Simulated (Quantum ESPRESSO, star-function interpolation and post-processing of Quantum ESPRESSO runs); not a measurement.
# Seebeck coefficient of non-degenerate electrons in rutile SnO₂ at 600 K from the band-edge masses

Tin dioxide in its rutile form is an n-type oxide used hot, for instance in gas sensors. Its conductance mixes electron density with mobility. The Seebeck coefficient $S$ depends on the density, the band-edge masses and the energy dependence of scattering, but not on the absolute scattering rate, so it can help to separate the two. The first attempt below contains an error in the energy that the current carries; it is found and corrected further on.

## From the Boltzmann equation to a mean energy

Let carriers of charge $q$ feel a field $\mathcal E$ and a temperature gradient along $x$. In the relaxation-time approximation, to first order in both, the steady-state distribution is

$$f=f_0+\tau v_x\left(-\frac{\partial f_0}{\partial E}\right)\left[F-\frac{E-\mu}{T}\frac{dT}{dx}\right],\qquad F=q\mathcal E-\frac{d\mu}{dx}.$$

With $D(E)$ the density of states and $v_x^2$ averaged over the energy surface, the current is

$$j=q\int D\,v_x^2\,\tau\left(-\frac{\partial f_0}{\partial E}\right)\left[F-\frac{E-\mu}{T}\frac{dT}{dx}\right]dE.$$

An open circuit has $j=0$. The voltage gradient $F/q$ per temperature gradient is then

$$S=\frac{1}{qT}\langle E-\mu\rangle_\sigma ,$$

where the mean has the weight $D\,v_x^2\,\tau\,(-\partial f_0/\partial E)$. Phonons are assumed to stay in equilibrium, so phonon drag is left out.

## The Fermi level from the density

Energies are measured from the band edge, and $\eta=\mu/k_BT$. For $g$ parabolic ellipsoidal valleys, $D=4\pi g(2m_d)^{3/2}E^{1/2}/h^3$, with $m_d=(m_lm_t^2)^{1/3}$. Boltzmann statistics, $f_0=e^{\eta-E/k_BT}$, and $\int_0^\infty x^{1/2}e^{-x}dx=\sqrt\pi/2$ give

$$n=Ne^\eta,\qquad N=2g\left(\frac{2\pi m_dk_BT}{h^2}\right)^{3/2}.$$

| quantity | symbol | value | unit | origin |
| --- | --- | --- | --- | --- |
| temperature | $T$ | 600 | K | chosen condition |
| electron density | $n$ | 1.00×10¹⁷ | cm⁻³ | chosen condition |
| longitudinal mass of the conduction valley at the Γ point | $m_l$ | 0.170 | m₀ | computed [1] |
| transverse mass (twofold) of the conduction valley at the Γ point | $m_t$ | 0.188 | m₀ | computed [1] |
| number of equivalent valleys in the zone | $g$ | 1 | – | computed [1] |
| non-parabolicity α of E(1 + αE) = ħ²k²/2m, from the computed band at two small steps from the extremum, mean over the light directions, conduction valley (context) | $\alpha$ | 0.41 | 1/eV | computed [1] |
| fundamental gap, direct, from the Γ point to the Γ point (context) | $E_g$ | 0.971 | eV | computed [1] |
| measured gap of the crystal, as context (band gap, experimental value quoted for comparison with calculation) | $E_g^{exp}$ | 3.6 | eV | measured [2] |

[1] Computed: Quantum ESPRESSO 7.5, DFT PBEsol, scalar-relativistic, plane waves, GBRV ultrasoft pseudopotentials.

[2] Measured: "Remarkably high mobility ultra-thin-film metal-oxide transistor with strongly overlapped orbitals" (2016, PubMed Central 4705631); literature value, sample not specified; literature value quoted without reference in the paper's theory part; sample, method and temperature not stated.

Constants: $k_B$ = 8.6173×10⁻⁵ eV/K; $h$ = 6.6261×10⁻³⁴ J s; $k_B$ = 1.3806×10⁻²³ J/K; $m_0$ = 9.1094×10⁻³¹ kg; $e$ = 1.6022×10⁻¹⁹ C.

Starting structures of one or more of the runs came from the Crystallography Open Database.

The thermal energy is

$$k_BT=8.6173\times10^{-5}\times600=0.05170\ \text{eV}.$$

The density-of-states mass is

$$m_d=(0.170\times0.188^2)^{1/3}\,m_0=0.182\,m_0.$$

For a free-electron mass, with $10^{-6}$ converting m⁻³ to cm⁻³,

$$N_0=2\left(\frac{2\pi\times9.1094\times10^{-31}\times1.3806\times10^{-23}\times600}{(6.6261\times10^{-34})^2}\right)^{3/2}\times10^{-6}=7.097\times10^{19}\ \text{cm}^{-3}.$$

For the single valley at Γ,

$$N_c=1\times0.182^{3/2}\times7.097\times10^{19}=5.51\times10^{18}\ \text{cm}^{-3}.$$

The reduced density is

$$u=\frac{n}{N_c}=\frac{1.00\times10^{17}}{5.51\times10^{18}}=0.01815,\qquad \ln u=-4.009.$$

## First attempt

The unit of thermopower is

$$\frac{k_B}{e}=\frac{1.3806\times10^{-23}}{1.6022\times10^{-19}}\times10^6=86.17\ \mu\text{V/K}.$$

At this low density the electrons form a classical gas, with mean kinetic energy $\tfrac32k_BT$. With $q=-e$,

$$S=-86.17\times(1.5-\ln0.01815)=-474.7\ \mu\text{V/K}.$$

## The check that fails

This result should depend on how $\tau$ varies with energy, because $\tau$ stands in the weight. Yet $\tfrac32$ is the same for every scattering law. It is the mean with weight $D\,e^{-E/k_BT}$, which matches the transport weight only if $v_x^2\tau$ is constant. Since $v_x^2\propto E$, that requires $\tau\propto1/E$, not constant $\tau$.

The fault is that the average counted electrons present, not current carried. Fast electrons carry more current and must count for more. For $\tau\propto E^r$, the weight is $E^{r+3/2}e^{-E/k_BT}$, and with $x=E/k_BT$

$$\frac{\langle E\rangle_\sigma}{k_BT}=\frac{\int_0^\infty x^{r+5/2}e^{-x}dx}{\int_0^\infty x^{r+3/2}e^{-x}dx}=\frac{\Gamma(r+\frac72)}{\Gamma(r+\frac52)}=r+\frac52 .$$

This gives Pisarenko's relation,

$$S=\frac{k_B}{q}\left(r+\frac52-\ln\frac nN\right).$$

The directional mass in $v_x^2$ cancels, so $S$ is isotropic for an isotropic $\tau$, although the valley is not.

## Corrected values

For constant $\tau$, $r=0$:

$$S_0=-86.17\times(2.5-\ln0.01815)=-560.9\ \mu\text{V/K}.$$

The first attempt was too small in magnitude by one $k_B/e$, and would be so at every non-degenerate density.

For $\tau\propto E^{-1/2}$, the law for acoustic phonons:

$$S_{ac}=-86.17\times(2-\ln0.01815)=-517.8\ \mu\text{V/K}.$$

A tenfold change in density changes $|S|$ by

$$\Delta S_{10}=86.17\times\ln10=198.4\ \mu\text{V/K}.$$

## Is the gas dilute enough?

Fermi statistics replace $e^\eta$ by

$$F_j(\eta)=\frac{1}{\Gamma(j+1)}\int_0^\infty\frac{x^j\,dx}{e^{x-\eta}+1}\approx e^\eta-\frac{e^{2\eta}}{2^{j+1}}.$$

The density condition is $u=F_{1/2}(\eta)$. Keeping also the next term, $e^{3\eta}/3^{3/2}$, and inverting the series gives the start of the Joyce–Dixon expansion:

$$\eta=\ln u+\frac{u}{\sqrt8}-\left(\frac{\sqrt3}{9}-\frac{3}{16}\right)u^2$$

$$\eta=-4.009+0.006417-1.631\times10^{-6}=-4.003.$$

For $r=0$, integration by parts turns the transported energy into

$$\frac52\,\frac{F_{3/2}}{F_{1/2}}\approx\frac52\left(1+\frac{e^\eta}{4\sqrt2}\right).$$

Here $e^\eta=0.01826$ and $e^\eta/(4\sqrt2)=0.003228$, so

$$S_1=-86.17\times[2.5\times(1+0.003228)+4.003]=-561.1\ \mu\text{V/K}.$$

The correction is only 0.2 μV/K, so Boltzmann statistics suffice.

| quantity | by hand | reference | unit | hand value less reference |
| --- | --- | --- | --- | --- |
| S at constant τ (r = 0) | −561.1 | −570.6 (a) | μV/K | +9.5 (+1.7 %) |
| reduced Fermi level η | −4.003 | −4.13 (a) | – | +0.13 |
| S for τ ∝ E^{−1/2} | −517.8 | −528.6 (a) | μV/K | +11 (+2.0 %) |

(a) Full calculation: star-function interpolation and post-processing of Quantum ESPRESSO runs, DFT PBEsol, scalar-relativistic, plane waves, GBRV ultrasoft pseudopotentials.

## What the full bands show

The reference is a Boltzmann-transport calculation on full, rigid bands from the same functional. It tests the parabolic-valley model, not the masses of the real crystal. The estimate of $|S|$ is too small by 1.7 % at constant $\tau$ and by 2.0 % for the second law, where the reference takes $\tau$ inversely proportional to the density of states.

The difference of 0.13 in $\eta$ accounts for about 11 μV/K. That is the whole miss for the second law and slightly more than the miss at constant $\tau$. The simple model therefore has too few states near the edge, while its transported energies are nearly those of the reference.

Non-parabolicity is the obvious suspect, and it can be sized. Replacing $E$ by $\gamma=E(1+\alpha E)$ gives $D\propto\gamma^{1/2}\gamma'$ and $v_x^2\propto\gamma/\gamma'^2$. To first order,

$$D\propto E^{1/2}\left(1+\tfrac52\alpha E\right),\quad Dv_x^2\propto E^{3/2}\left(1-\tfrac12\alpha E\right),\quad v_x^2\propto E(1-3\alpha E).$$

The same integrals then raise $\ln N$ by $\tfrac{15}{4}\alpha k_BT$. They lower the transported energy, in units of $k_BT$, by $\tfrac54\alpha k_BT$ at constant $\tau$ and by $6\alpha k_BT$ for $\tau\propto1/D$. With $\alpha k_BT$ about 0.02, the net effect at constant $\tau$ is a rise in $|S|$ of some 5 μV/K, about half the miss. For $\tau\propto1/D$ it is a slight fall, whereas the reference lies above the estimate. Non-parabolicity alone therefore cannot explain both rows.

The full calculation shows a density-of-states mass of roughly 0.19 m₀ in the interpolated band at 300 K, heavier than the 0.182 m₀ of the band edge. Non-parabolicity supplies part of this excess, and part of the shift in $\eta$ at 600 K. The rest may come from the interpolation, which is a conjecture: electrons this light occupy a small region around Γ, where the original 8 × 8 × 12 mesh has few points.

## How far the value holds for a real crystal

The larger doubt lies in the masses. The computed gap is 0.971 eV, against a measured 3.6 eV quoted in the literature without sample, method or temperature. Masses near a direct gap tend to shrink with it, so the real mass is likely larger. One larger by a third would raise $|S|$ by about 40 μV/K.

Scattering matters as much: each unit of $r$ adds one $k_B/e$ to $|S|$. Polar optical phonons, which are important in a hot polar oxide, follow no single power law, so neither value of $r$ used here is a prediction for a given sample. The band-edge masses thus place $|S|$ between 500 and 600 μV/K for the two laws treated, with a real crystal possibly somewhat higher.

## A neighbouring quantity

The same relation gives the rise of $|S|$ with temperature at fixed density. Because $N$ grows as $T^{3/2}$, the slope of $|S|$ against $\ln T$ is three halves of $k_B/e$, whatever the mass and whatever the constant exponent $r$. Measuring it would test whether the electron density and the scattering exponent really stay fixed as the crystal is heated.

Measured cost of this study's runs, whether or not they are used above (Quantum ESPRESSO's pw.x, PBEsol, SnO2, 6 atoms, cutoff 45 Ry), all on 4 MPI ranks of Arm Neoverse V1, shared host:

| run | k-mesh | dense mesh | runs | wall time |
| --- | --- | --- | --- | --- |
| cell relaxation | 6×6×8 | – | 2 | 74 s to 2 min each |
| states at fixed density | 8×8×12 | 8×8×12 | 1 | 34 s |
| bands at fixed density | – | – | 1 | 29 s |

Each time is that of one step. Some steps read the files of earlier runs, which need not all be listed here.
